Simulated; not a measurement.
# ZnO (P6_3mc): C_Zn, q = +2, part 2 of 2

How does the lattice of ZnO (P6_3mc) respond to C_Zn at charge +2, and which states lie at the filling edge? The model is a cell of 72 host atoms with 1 Zn taken out and 1 C put in.

Plane-wave PAW DFT, r2SCAN; relaxation and single points of a defect supercell at fixed charge in a uniform background.

So far. Step 2 (Relaxing the atoms, r2SCAN): Among the atoms that came to bonding distance: O11–C38 1.44 Å (from 1.97); O35–C38 1.44 Å (from 1.97); O40–C38 1.44 Å (from 1.98).

## (3) Single point on the relaxed structure

Level of this step: plane-wave PAW DFT, r2SCAN; single point of a charged defect supercell on the structure relaxed with r2SCAN; PAW set soft_1.

The relaxed structure is kept and the sampling changed to a 2×2×2 shifted mesh. This run also reports how far each state near the gap is spread.

The sampling is now a 2×2×2 shifted mesh.

Input file qp2.point/input.yaml:

```yaml
crystal:
  checkpoint: "../qp2.relax.run"
  host: checkpoint
total_charge: 2
basis:
  ecutwfc: 500
  xc_grid: 2
hamiltonian:
  xc: r2scan
  pseudopotentials: { kind: paw, paw: { folder: soft_1 } }
kpoints:
  mp_grid: { grid: [2, 2, 2], shift: [0.5, 0.5, 0.5] }
scf:
  occupations: { method: fermi_dirac, width: 0.01 }
  max_iter: 80
output:
  forces: true
  eigenvalues: true
  charged_corrections:
    epsilon: [5.3, 5.3, 5.34]
    static_epsilon: [10.07, 10.07, 10.93]
    defect_position: [0.444444, 0.555556, 0.500209]
  eigenstates: { localisation: true }
  populations: true
  band_densities: [{ bands: [v1, v1] }, { bands: [c1, c1] }]
  write_density: true
  write_potential: true
  volumetric_format: npy
  elf: true
checkpoint:
  read: "../qp2.relax.run"
  write: "../qp2.point.run"
  compress: false
  write_wavefunctions: false
  write_every: 100000
```

Launch:

```
dft run input.yaml --threads 4 --pin off --max-ram 15073MiB --backend cpu --events-out ev --progress --plain --runs-dir out
```

Numbers of over 12 decimals in the logs are rounded to 6 here.

The program printed:

```text
[...]
crystal.checkpoint: the structure is that of <dir>, a `relax` run, at its step 10: its result, under r2scan at a charge of 2 e; 72 atoms read, 0 with a starting moment; crystal.structure_sha256 for this input is
[...]
Crystal: 72 atoms, lattice volume = 850.248 Å³
Basis set: ecut = 500 eV, 21561 PW (Γ), exchange–correlation on 144×144×160 points (8 copies of the dense FFT grid, shifted against one another)
Bands: 391, of which v1, the nominal top of the filled ones, is band 319 counted from 1 (318 counted from 0)
Symmetry: 1 space group operations
[...]
k-points: 4 of 8 (time reversal used)
[...]
Stability of the state it starts from, as read at its close in the unpolarized treatment: not read negative (Ritz values of 1 − χ₀K, real part plus size of imaginary part, from 0.97 to 1.1, by its mixing steps under no symmetry)
[...]
SCF iter   7: F=-137156.029568 eV  HF=-137156.029568 eV  |F-HF|=3.56e-8  |Δ(HF+E_count)|=   2.62e-8  Δρ=3.10e-6  dr2=7.11e-8  dr2_τ=6.37e-9  ethr=1.57e-11  ⟨swp⟩=9.5  Hψ=10844  notcnv=0
SCF 1 converged in 7 iterations: F = -137156.029568 eV  dr2 = 7.11e-8
[...]
SCF converged after 7 iterations
Free energy (F): -137156.029568 eV
[...]
Internal energy: -137156.029568 eV  (E = F + TS)
E sigma→0 (E₀):  -137156.029568 eV
Fermi energy:    7.698655 eV
[...]
--- Forces (eV/Å), atoms counted from 1 ---
  atom   1  Zn    -0.00905417     0.01001005     0.00617761
  atom   2  Zn     0.01217722    -0.00575978     0.00444828
  [... 6 atoms left out ...]
  atom   9  Zn    -0.00487039     0.01008650     0.00924805
  [... 1 atom left out ...]
  atom  11  O      0.02804240    -0.03188419     0.02025893
  [... 1 atom left out ...]
  atom  13  Zn    -0.00987946     0.01076594     0.00980706
  [... 21 atoms left out ...]
  atom  35  O     -0.02957891     0.01185670     0.00828168
  [... 1 atom left out ...]
  atom  37  Zn    -0.01033777     0.00847127     0.00085579
  atom  38  C     -0.02942124     0.01621975    -0.02067100
  [... 1 atom left out ...]
  atom  40  O      0.00920711    -0.00651217    -0.03696221
  atom  41  Zn    -0.00788054     0.00369281     0.01246630
  [... 1 atom left out ...]
  atom  43  O      0.03547759    -0.00195480     0.02040255
  [... 1 atom left out ...]
  atom  45  Zn    -0.01437163     0.00801002     0.00802623
  [... 27 atoms left out ...]
  max |Σ_I F_I| component: 1.14e-3 eV/Å
[...]
F Makov-Payne    = n/a  (the rows are of the electrons' constant alone; dft place-levels tells what screens the charge)
[...]
--- Band table (eV) ---
[...]
[... further k-points left out ...]
--- Löwdin populations: 72 sites ---
  site symbol       q [e]
     0     Zn     10.5100
     1     Zn     10.5165
  [... 6 atoms left out ...]
     8     Zn     10.5214
  [... 1 atom left out ...]
    10      O      6.8181
  [... 1 atom left out ...]
    12     Zn     10.5189
  [... 21 atoms left out ...]
    34      O      6.8193
  [... 1 atom left out ...]
    36     Zn     10.5195
    37      C      3.1975
  [... 1 atom left out ...]
    39      O      6.8306
    40     Zn     10.5213
  [... 1 atom left out ...]
    42      O      6.8175
  [... 1 atom left out ...]
    44     Zn     10.5188
  [... 27 atoms left out ...]
  spilling = 0.008987 (of n_electrons = 638.000000)
--- Band densities, each state counted as filled ---
  window                                       electrons  max residual (eV)  cut levels
  bands: [v1, v1]                               2.000000            7.9e-10           0
  bands: [c1, c1]                               2.000000             1.5e-4           0
```

It took 3.3 min on 4 threads of Arm Neoverse V1, shared host; peak memory 7.3 GiB; 13 min of CPU time.

In the SCF lines HF is the Harris–Foulkes energy and dr2 the Hartree energy of the density residual, in eV; the loop may stop once dr2 is under the threshold and the program's other checks hold. Hψ counts applications of the Hamiltonian.

Under r2SCAN at a 2×2×2 shifted mesh the largest force component on this structure is 0.04 eV/Å.

States next to the filling edge at the first k-point, on the run's own zero (eigenstates.tsv). The participation number counts the atoms that a state is spread over, of 72; bands count from 0.

```
spin  band  energy (eV)  occupation  participation  largest share on  share
both   313        6.296        2.00           46.2                O4   0.05
both   314        6.352        2.00           44.8               O31   0.04
both   315        6.364        2.00           46.6               O52   0.05
both   316        6.403        2.00           43.9               O39   0.06
both   317        6.491        2.00           51.8               O52   0.04
both   318        6.611        2.00           42.1               O55   0.05
both   319        9.240        0.00           67.3               O51   0.02
both   320        9.989        0.00           53.3              Zn14   0.04
both   321       10.149        0.00           57.7              Zn62   0.03
both   322       10.403        0.00           65.2              Zn46   0.03
both   323       10.917        0.00           52.1              Zn13   0.04
```

Under r2SCAN at the first k-point of a 2×2×2 shifted mesh, the highest filled state is spread over 42 of 72 atoms, and the lowest empty one, 2.63 eV above it, is spread over 67 of 72 atoms.

Valence electrons by atom (Löwdin), nearest atoms first, with the excess over far atoms of the same element, which can also hold differences between inequivalent host sites (the log counts sites from 0):

```
atom  distance from the centre (Å)  electrons  excess
 C38                          0.01      3.198       -
 O43                          1.43      6.818  -0.482
 O35                          1.43      6.819  -0.481
 O11                          1.43      6.818  -0.482
 O40                          1.45      6.831  -0.469
Zn45                          3.14     10.519   0.004
Zn13                          3.15     10.519   0.005
Zn37                          3.16     10.520   0.005
```

Smooth density of the highest filled band in the ac plane at fractional y = 0.556, through the centre, with atoms of Zn and O and C within 0.45 Å of it.

Values in units of 1e-2 Å⁻³, 13 rows by 16 columns, each cell a mean:
```
0.2 1.3 1.2 0.1 0.4 0.2 0.8 1.8 0.1 0.3 0.3 0.3 2.0 0.4 0.4 0.7
0.1 0.0 0.0 0.1 0.2 0.1 0.0 0.0 0.0 0.2 0.2 0.0 0.0 0.0 0.1 0.2
0.0 0.0 0.0 0.0 0.0 0.0 0.0 0.0 0.0 0.0 0.0 0.0 0.0 0.0 0.0 0.0
0.1 0.7 0.7 0.1 0.0 0.0 0.0 0.0 0.0 0.0 0.0 0.3 1.0 0.4 0.0 0.0
0.1 0.6 0.4 0.1 0.0 0.0 0.3 0.4 0.1 0.0 0.0 0.2 0.6 0.4 0.0 0.0
0.0 0.0 0.0 0.0 0.0 0.0 0.0 0.0 0.0 0.0 0.0 0.0 0.1 0.0 0.0 0.0
0.0 0.4 0.3 0.0 0.0 0.1 0.0 0.0 0.0 0.0 0.0 0.1 0.6 0.1 0.0 0.1
0.0 0.0 0.0 0.0 0.0 0.0 0.0 0.0 0.0 0.0 0.0 0.0 0.0 0.0 0.0 0.1
0.0 0.0 0.0 0.0 0.0 0.0 0.0 0.0 0.0 0.0 0.0 0.0 0.0 0.0 0.0 0.0
0.1 0.2 0.3 0.1 0.1 0.0 0.1 0.1 0.1 0.1 0.1 0.2 0.2 0.2 0.1 0.1
0.3 2.3 2.5 0.3 0.0 0.1 1.3 2.2 0.6 0.0 0.1 0.9 3.2 1.3 0.1 0.0
0.0 0.1 0.0 0.0 0.0 0.0 0.1 0.1 0.1 0.0 0.0 0.1 0.0 0.1 0.0 0.0
0.1 3.5 3.1 0.1 0.0 0.0 1.0 2.7 0.3 0.0 0.0 0.7 5.2 1.1 0.1 0.1
```
Columns run along a (9.7 Å), rows up along c (10.4 Å). Atoms in or near the plane, at fractional coordinates: Zn at (0.11, 0.00), O at (0.11, 0.19), Zn at (0.11, 0.50), O at (0.11, 0.69), Zn at (0.44, 0.99), O at (0.44, 0.18), C at (0.44, 0.50), O at (0.44, 0.64), Zn at (0.77, 0.00), O at (0.77, 0.19), Zn at (0.78, 0.50), O at (0.78, 0.69).

Smooth density of the lowest empty band in the ac plane at fractional y = 0.556, through the centre, with atoms of Zn and O and C within 0.45 Å of it.

Ten steps, logarithmic in the rise over the least value, from '0' (0.04 × 1e-2 Å⁻³) to '9' (3.18 × 1e-2 Å⁻³), each cell a mean:
```
123433100123432101223422100
123332000023332000123332000
233332101234443100123332111
333333333444544433333333333
432223455555555554432223444
323322455543345555323322444
247862344422212454247862343
159982233137861233159972233
136751222058973022136751233
321123321025640022322122333
443445320024542013444334433
436755310246663112446744322
345644213346663431445644211
355665213324432331456654211
345655310002210002456654211
444444443222222344555444333
432224555421123455432223444
314531454312312455325532454
148983233137862243169972344
148983122158973132169962233
224541232125641232125532333
332233333321112333332233333
443334433332234334443334433
335644322334633323435633322
```
Columns run along a (9.7 Å), rows up along c (10.4 Å). Atoms in or near the plane, at fractional coordinates: Zn at (0.11, 0.00), O at (0.11, 0.19), Zn at (0.11, 0.50), O at (0.11, 0.69), Zn at (0.44, 0.99), O at (0.44, 0.18), C at (0.44, 0.50), O at (0.44, 0.64), Zn at (0.77, 0.00), O at (0.77, 0.19), Zn at (0.78, 0.50), O at (0.78, 0.69).

Valence density in the ac plane at fractional y = 0.556, through the centre, with atoms of Zn and O and C within 0.45 Å of it. It is the smooth field of the valence electrons, not physical close to the nuclei.

Ten steps, logarithmic in the rise over the least value, from '_' (0 e/Å³) to '@' (29 e/Å³), each cell a mean:
```
..--##%%++::........--%%@@**::........--##%%++::......
....::--::............----::............::--::........
______________....______________....______________..__
______________________________________________________
______________________________________________________
....::--::........______________........::--::........
..--++**==::..........::::............--++**==::......
..==****++::..____..--++++==::..____..==****++::..____
..::==++--..______..==**##++::______..::==++--..______
__..::::..________..::++++==::________..::::..________
__::++++--..______..::--==--..________::++**--..______
..==%%@@**::....::::--------::::......==%%@@**::..____
..--##%%++::..::----------------::....--##%%++::......
....::--::__..::::::::::::::::--::..__..::--::........
______________......________......________________..__
______________________________________________________
________________________________..____________________
....----::............::::::..........::----::........
..--++**++::........--++++==::......::==****==::......
..--****++::..____..==**##++::..____..==****++::..____
__::--==--..______..::==++==..______..::====--..______
__..::::..__________..::::..__________..::::..________
__::==++--..________::====--..________::++++--..______
..==%%@@##::..____..==%%@@**::..____..==@@@@**::..____
```
Columns run along a (9.7 Å), rows up along c (10.4 Å). Atoms in or near the plane, at fractional coordinates: Zn at (0.11, 0.00), O at (0.11, 0.19), Zn at (0.11, 0.50), O at (0.11, 0.69), Zn at (0.44, 0.99), O at (0.44, 0.18), C at (0.44, 0.50), O at (0.44, 0.64), Zn at (0.77, 0.00), O at (0.77, 0.19), Zn at (0.78, 0.50), O at (0.78, 0.69).

From the caveats of place-levels on the r2SCAN run of this state at a 2×2×2 shifted mesh, each cut to its opening words:

- charge +2: how wide its charge is, is not read beside other atoms or cores, and a band state would take no correction
- charge +2: its displacements don't fall off away from the defect: farther atoms stand 0.023 Å off the host's places

## (4) Outcome

| Item | Value |
| --- | --- |
| charge | +2 |
| total moment | none, the run has no spin polarisation |
| energy gained in the first finished relaxation of this state as set up | 8.18 eV, from the randomly displaced start |
| largest displacement from the ideal sites | 0.54 Å |
| neighbours of C38 | O 1.43, O 1.44, O 1.44, O 1.44, Zn 3.14, Zn 3.14, Zn 3.15, Zn 3.16, Zn 3.16, Zn 3.17 Å |
| move of C38 off its site | 0.01 Å |
| highest filled state at the first k-point | spread over 42 of 72 atoms |
| lowest empty state at the first k-point | 2.63 eV above it, spread over 67 of 72 atoms |

In words: At charge +2 the cell relaxes by 8.18 eV from its start (a figure that depends in part on that start) in its first finished relaxation; after the last one (r2SCAN) atoms stand up to 0.54 Å from the ideal sites; at the first k-point the highest filled state is spread over 42 of 72 atoms and the lowest empty one lies 2.63 eV above it. place-levels (r2SCAN) holds charge +2 at 0 μB, and puts (+2/+1) at 1.26 eV (with band filling) above the valence top, with a gap of 1.23 eV. The energy fell by 8.181 eV from the randomly displaced start; against the sites as typed, O43 ends farthest off, by 0.54 Å, once the mean shift is taken out. Against a neutral run at the same places, place-levels reads the difference in charge as wide (3.29 Å where it is widest against the cell, wide from 1.46 Å); the carrier so read can be that of either run. Limits: r2SCAN makes the gap too small and tends to spread out bound carriers.

[Logs are printed without paths, hosts, clocks, repeated set-up lines and the standing remarks that a program may print on its own settings, such as how far it seeks lower states.]

[Hosts, paths, dates, database ids (printed as entryN), source tags and the programs' standing remarks are cut or masked in the printed files.]

[A defect's name tells the site on which it was built; relaxed atoms can leave that site.]

[For some hosts the program warned that the k-mesh of the response run may be too coarse for force constants and the static dielectric constant; such warnings are not shown here.]
